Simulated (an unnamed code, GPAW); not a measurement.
# Accuracy in the optics of SbP (model structure)

How far do the settings move the optical read-outs of SbP (model structure)? The cell was made here by substitution or stacking, whether or not such a phase is known. The cell is first relaxed with the unnamed code.

Method: DFT, LDA, plane-wave PAW (GPAW data sets), scalar-relativistic, RPA, optical limit, in GPAW 26.7.0.

## 1. The structure

The cell holds 2 atoms: 1 Sb and 1 P. Cell: a = 3.895 Å, b = 3.895 Å, c = 26.468 Å, α = 90.0°, β = 90.0°, γ = 60.0°. All As replaced by P in a single layer of SbAs. Vacuum lies along c. The height across the vacuum is the one that the program set for its solve, not the one typed.

## 2. Relaxation

Spectra hang on bond lengths, so the cell is first brought to its minimum.

This step: DFT, LDA, plane-wave PAW, default files, scalar-relativistic, relaxation (unnamed code).

File input.yaml:

```yaml
crystal:
  lattice:
    - [3.8952475279, 0.0, 0.0]
    - [1.9476237639, 3.3733833132, 0.0]
    - [0.0, 0.0, 17.39222307]
  atoms:
    - { symbol: Sb, position: [0.6666666667, 0.6666666667, 0.53834886] }
    - { symbol: P, position: [0.0, 0.0, 0.46165114] }
  periodic: [true, true, false]
kpoints:
  mp_grid: { grid: [7, 7, 1] }
scf:
  occupations: { method: fermi_dirac, width: 0.05 }
hamiltonian:
  xc: lda
output:
  forces: true
  stress: true
relax:
  f_tol: 0.02
  max_steps: 50
  cell: {}
```

Started as:

```console
> dft run input.yaml --threads 1 --pin off --max-ram 4096MiB --backend cpu --events-out ev --progress --plain --runs-dir out
```

Numbers of over 12 decimals in the logs are rounded to 6 here.

Log:

```text
[...]
F+E_penalty+E_count = -7061.21878864 eV   max|allowed force component| = 1.477e-3 eV/Å   (the final SCF, on the basis selected at the relaxed cell)
  cell:  # Å, volume = 305.0504 Å³
    - [3.648051, 2.7035555478482426e-11, 0]
    - [1.824025, 3.159305, 0]
    - [0, 0, 26.467888]
  atoms:
    - { symbol: Sb, position: [0.666667, 0.666667, 0.355536] }
    - { symbol: P, position: [2.589854667985386e-19, -5.179709335904291e-19, 0.301570] }
[key lines of the parts left out:]
SCF converged after 6 iterations
Free energy (F): -7061.218789 eV
Fermi energy:    -4.883022 eV
P = ½ c Tr σ = -0.0099 N/m
```

It took 16 s on 1 thread of Arm Neoverse V2, shared host; peak memory 0.39 GiB.

With the open boundary the program solves in a cell lengthened to 26.5 Å along the normal; volumes below are of that cell.

The steps of the relaxation:

```
step  energy less that of the first step (eV)  largest force component (eV/Å)  volume (Å³)
   1                                   0.0000                          0.1725       347.79
   2                                  -0.1127                          1.1346       315.03
   3                                  -0.1820                          0.1656       307.28
   4                                  -0.1838                          0.0181       304.49
   5                                  -0.1838                          0.0006       305.05
  6*                                  -0.1825                          0.0015       305.05
```

Relaxation steps marked * repeat the geometry before them on a plane-wave basis chosen anew for their cell, so energy and pressure can jump there.

Forces are held to the 6 operations that the run works with; a distortion that breaks them can't arise in this run.

```
cell as run  before  after  change
      a (Å)   3.895  3.648  -6.3 %
      b (Å)   3.895  3.648  -6.3 %
```

The atoms that moved most (Å, along periodic axes as changes of fractional coordinates times the final cell, across vacuum about the mean position):

```
atom     dx     dy      dz  length
 Sb1  0.000  0.000   0.047   0.047
  P2  0.000  0.000  -0.047   0.047
```

Final coordinates:

```
Sb P
1.0
     3.64805    0.00000    0.00000
     1.82403    3.15930    0.00000
     0.00000    0.00000   26.46789
Sb P
1 1
Direct
  0.66667 0.66667 0.35554
  0.00000 0.00000 0.30157
```

The relaxation ends with a largest force component of 0.0015 eV/Å.

## 3. Ground state

First the ground state: is it a metal or has it a gap?

This step: DFT, LDA, plane-wave PAW (GPAW data sets), scalar-relativistic, ground state (GPAW 26.7.0).

The cell differs from the one that the last finished run ended in (c 26.468 → 17.392 Å).

File gs.py:

```python
from ase import Atoms
from ase.dft.bandgap import bandgap
from gpaw import GPAW, PW, FermiDirac

atoms = Atoms(['Sb', 'P'],
              cell=[[3.648050726748, -0.000000000029, 0.000000000000],
                    [1.824025363399, 3.159304603644, 0.000000000000],
                    [0.000000000000, 0.000000000000, 17.392223070000]],
              scaled_positions=[[0.666666666667, 0.666666666667, 0.541063592300],
                                [0.000000000000, 1.000000000000, 0.458936407700]],
              pbc=[True, True, False])
atoms.calc = GPAW(mode=PW(500), xc='LDA', kpts={'size': (7, 7, 1), 'gamma': True},
                  occupations=FermiDirac(0.05), maxiter=150, txt='gs.txt')
print('energy (eV)', atoms.get_potential_energy())
print('Fermi level (eV)', atoms.calc.get_fermi_level())
print('valence electrons', atoms.calc.get_number_of_electrons())
print('gap (eV)', bandgap(atoms.calc, output=None)[0])
print('direct gap (eV)', bandgap(atoms.calc, direct=True, output=None)[0])
atoms.calc.write('gs.gpw')
```

Started as:

```console
> OMP_NUM_THREADS=1 python gs.py
```

Log:

```text
__  _  _
 | _ |_)|_||  |
 |__||  | ||/\| - 26.7.0

Versions:
  Python: 3.12.14
  ASE:    3.29.0
  Numpy:  2.5.5
  Scipy:  1.18.1
  Libxc:  7.0.0

Input parameters:
  mode=PW(ecut=500.0),
  kpts=MonkhorstPack(size=(7, 7, 1), gamma=True),
  maxiter=150,
  occupations=Occupations(name='fermi-dirac', width=0.05, fixmagmom=False),
  xc=XC(name='LDA')

Diagonalizing LCAO Hamiltonian
Converting LCAO to pw mode

           Sb

[...]
|         11 |         0.803 |     0.000 |
|         12 |         0.803 |     0.000 |

Gap: 1.641 eV
Transition (v -> c):
  (s=0, k=0, n=9, [0.00, 0.00, 0.00]) -> (s=0, k=3, n=10, [0.29, 0.29, 0.00])
Direct/indirect transitions are different
Direct gap: 2.017 eV
Transition at: (s=0, k=3, n=9, [0.29, 0.29, 0.00])
vacuum-level: 2.749  # V

--- standard output ---
energy (eV) -10.560330
Fermi level (eV) -2.144120
valence electrons 20.0
gap (eV) 1.641393
direct gap (eV) 2.016786
[key lines of the parts left out:]
Converged in 11 steps
Free energy:     -10.560330
dipole moment: (-12.293229, -7.097499, 0.058679)  # |e|*Ang
```

Numbers from this step:

* energy: -10.56 eV
* Fermi energy: -2.144 eV
* gap on the k-mesh: 1.641 eV
* direct gap on the mesh: 2.017 eV
* electrons: 20

There is a gap, 1.64 eV on this mesh (points off the mesh can give less), so no carriers' term is needed.

## 4. Bands for the response

The response needs many more empty bands than the density does.

This step: DFT, LDA, plane-wave PAW (GPAW data sets), scalar-relativistic, bands at fixed density (GPAW 26.7.0).

File nscf.py:

```python
from ase.dft.bandgap import bandgap
from gpaw import GPAW, FermiDirac

calc = GPAW('gs.gpw').fixed_density(kpts={'size': (24, 24, 1), 'gamma': True}, nbands=47, convergence={'bands': 41},
                                    occupations=FermiDirac(0.001), txt='nscf.txt')
print('gap (eV)', bandgap(calc, output=None)[0])
print('direct gap (eV)', bandgap(calc, direct=True, output=None)[0])
print('top band over the Fermi level (eV)', min(calc.get_eigenvalues(kpt=k)[40] for k in range(len(calc.get_ibz_k_points()))) - calc.get_fermi_level())
calc.write('full.gpw', mode='all')
```

Started as:

```console
> OMP_NUM_THREADS=1 python nscf.py
```

Log:

```text
Diagonalizing LCAO Hamiltonian
Converting LCAO to pw mode
convergence criteria:
- Maximum integral of absolute [eigenst]ate change: 4e-08 eV^2 / valence electron
maximum number of iterations: 150

SCF iterations
|iter     |      energy | eigst |  dens |
|iter:   1||             | +3.62 |       |
|iter:   2||             | +2.29 |       |
|iter:   3||             | +1.53 |       |
[...]
|iter:  17||             | -6.97 |       |
|iter:  18||             | -7.34 |       |
|iter:  19||             | -7.62c|       |
SCF steps: 19
  __  _  _
 | _ |_)|_||  |
 |__||  | ||/\| - 26.7.0

Versions:
  Python: 3.12.14
  ASE:    3.29.0
  Numpy:  2.5.5
  Scipy:  1.18.1
  Libxc:  7.0.0

Input parameters:
  mode=PW(ecut=500.0),
  convergence={'bands': 41},
  gpts=array([20, 20, 90]),
  kpts=MonkhorstPack(size=(24, 24, 1), gamma=True),
  maxiter=150,
  nbands=47,
  occupations=Occupations(name='fermi-dirac', width=0.001, fixmagmom=False),
  parallel={},
  xc=XC(name='LDA')

--- standard output ---
gap (eV) 1.560175
direct gap (eV) 2.013535
top band over the Fermi level (eV) 16.977614
```

This step gave:

| Item | Value |
| --- | --- |
| gap on the k-mesh | 1.560 eV |
| direct gap on the mesh | 2.014 eV |

## 5. Dielectric function, RPA

Local fields let the induced charge screen the field inside the cell, which as a rule lowers ε, most along directions where the density is uneven.

This step: DFT, LDA, plane-wave PAW (GPAW data sets), scalar-relativistic, RPA, optical limit (GPAW 26.7.0).

File df.py:

```python
from gpaw.response.df import DielectricFunction

df = DielectricFunction('full.gpw', frequencies={'type': 'nonlinear', 'domega0': 0.03, 'omega2': 8},
                        ecut=30,
                        eta=0.1,
                        nbands=41,
                        truncation='2D',
                        txt='df.txt')
for direction in ['x', 'z']:
    df.get_polarizability(xc='RPA', direction=direction, filename=f'df_{direction}.csv')
```

Started as:

```console
> OMP_NUM_THREADS=1 python df.py
```

Log:

```text
Using integrator: PointIntegrator
NonLinearFrequencyDescriptor(from 0.000 to 48.709 eV, 462 points)
Nonperiodic BCs:  [False False  True]
Using integrator: PointIntegrator
NonLinearFrequencyDescriptor(from 0.000 to 48.709 eV, 462 points)
Nonperiodic BCs:  [False False  True]

Calculating chi0 body with:
    Ground state adapter containing:
    Number of spins: 1
    Number of kpoints: 576
    Number of irreducible kpoints: 61
    Number of completely occupied states: 10
    Number of partially occupied states: 10

    Linear response parametrization:
    q_c: [0.0, 0.0, 0.0]
[...]
Calculating chi0 optical extensions with:
    Ground state adapter containing:
    Number of spins: 1
    Number of kpoints: 576
    Number of irreducible kpoints: 61
    Number of completely occupied states: 10
    Number of partially occupied states: 10

    Linear response parametrization:
    Number of frequency points: 462
    Planewave cutoff: 30.0
    Number of bands: 41
    Number of planewaves: 81
    Broadening (eta): 0.1
Integrating chi0 head and wings.

Symmetries of q_c:
    Direct symmetries (Uq -> q): 6
    Indirect symmetries (TUq -> q): 6
In total 12 allowed symmetries.

61 groups of equivalent kpoints. 89.409722% reduction.

Integral kind: spectral function wings
```

Numbers from this step:

- static polarisability along x: 4.584 Å
- strongest absorbance peak: 3.251 eV
- peak absorbance: 22.79 %

Values under the direct gap are tails of Lorentzian lines. Table of absorbance of the free sheet, E ∥ x by photon energy; read off at these points:

```
photon energy (eV)  absorbance of the free sheet, E ∥ x (%)
              0.00                                        0
              0.50                                   0.0135
              1.00                                   0.0653
              1.50                                    0.224
              2.00                                     1.69
              2.50                                     5.71
              3.00                                     16.3
              3.26                                     22.8
              3.50                                     15.5
              3.81                                     16.5
              4.00                                     11.9
              4.50                                     11.0
              5.00                                     10.9
              5.27                                     12.8
              5.50                                     11.4
              6.00                                     8.17
              6.50                                     4.84
              7.00                                     4.52
              7.50                                     4.72
              8.00                                     3.97
              8.50                                     3.64
              9.00                                     2.55
              9.50                                     3.12
             10.00                                     3.28
             10.50                                     3.05
             11.00                                     2.67
             11.50                                     2.19
             12.00                                     1.82
             12.50                                     1.80
             13.00                                     1.76
             13.50                                     1.26
             14.00                                     1.23
             14.50                                     1.15
```

The most distinct maxima of the absorbance of the free sheet, E ∥ x lie at 3.26 and 5.27 eV, the highest at 3.26 eV. 

## 6. Broadening, 0.5 eV

The broadening is typed; it stands in for lifetimes and for the finite mesh, and it sets peak heights.

Edit df.py of step 5 so:

```diff
@@ -4,3 +4,3 @@
                         ecut=30,
-                        eta=0.1,
+                        eta=0.5,
                         nbands=41,
@@ -8,3 +8,3 @@
                         txt='df.txt')
-for direction in ['x', 'z']:
+for direction in ['x']:
     df.get_polarizability(xc='RPA', direction=direction, filename=f'df_{direction}.csv')
```

Started as:

```console
> OMP_NUM_THREADS=1 python df.py
```

Log:

```text
Using integrator: PointIntegrator
NonLinearFrequencyDescriptor(from 0.000 to 48.709 eV, 462 points)
Nonperiodic BCs:  [False False  True]
Using integrator: PointIntegrator
NonLinearFrequencyDescriptor(from 0.000 to 48.709 eV, 462 points)
Nonperiodic BCs:  [False False  True]

Calculating chi0 body with:
    Ground state adapter containing:
    Number of spins: 1
    Number of kpoints: 576
    Number of irreducible kpoints: 61
    Number of completely occupied states: 10
    Number of partially occupied states: 10

    Linear response parametrization:
    q_c: [0.0, 0.0, 0.0]
[...]
Calculating chi0 optical extensions with:
    Ground state adapter containing:
    Number of spins: 1
    Number of kpoints: 576
    Number of irreducible kpoints: 61
    Number of completely occupied states: 10
    Number of partially occupied states: 10

    Linear response parametrization:
    Number of frequency points: 462
    Planewave cutoff: 30.0
    Number of bands: 41
    Number of planewaves: 81
    Broadening (eta): 0.5
Integrating chi0 head and wings.

Symmetries of q_c:
    Direct symmetries (Uq -> q): 6
    Indirect symmetries (TUq -> q): 6
In total 12 allowed symmetries.

61 groups of equivalent kpoints. 89.409722% reduction.

Integral kind: spectral function wings
```

This step gave:

```
static polarisability along x : 4.491 Å
strongest absorbance peak     : 3.417 eV
peak absorbance               : 13.62 %
```

The runs together. Table of absorbance of the free sheet by photon energy; read off at these points:

```
photon energy (eV)  base run (%)  broadening, 0.5 eV (%)
              0.00             0                       0
              0.50        0.0135                  0.0634
              1.00        0.0653                   0.299
              1.50         0.224                   0.920
              2.00          1.69                    2.62
              2.50          5.71                    6.09
              3.00          16.3                    11.4
              3.26          22.8                    13.3
              3.43          18.1                    13.6
              3.50          15.5                    13.6
              3.81          16.5                    12.9
              4.00          11.9                    12.3
              4.50          11.0                    11.1
              5.00          10.9                    10.6
              5.27          12.8                    10.4
              5.50          11.4                    9.98
              6.00          8.17                    8.27
              6.50          4.84                    6.52
              7.00          4.52                    5.67
              7.50          4.72                    5.18
              8.00          3.97                    4.47
              8.50          3.64                    3.88
              9.00          2.55                    3.46
              9.50          3.12                    3.42
             10.00          3.28                    3.37
             10.50          3.05                    3.17
             11.00          2.67                    2.89
             11.50          2.19                    2.56
             12.00          1.82                    2.26
             12.50          1.80                    2.07
             13.00          1.76                    1.90
             13.50          1.26                    1.70
             14.00          1.23                    1.57
             14.50          1.15                    1.50
```

The static polarisability goes from 4.58 to 4.49 Å and the strongest peak goes from 3.25 to 3.42 eV.

(Continued in part 2 of 2.)

[Machine, clock and banner lines and Python warnings are left out of the logs.]

[Logs are printed without paths, hosts, clocks, repeated set-up lines and the standing remarks that a program may print on its own settings, such as how far it seeks lower states.]

[Hosts, paths, dates, database ids (printed as entryN), source tags and the programs' standing remarks are cut or masked in the printed files.]
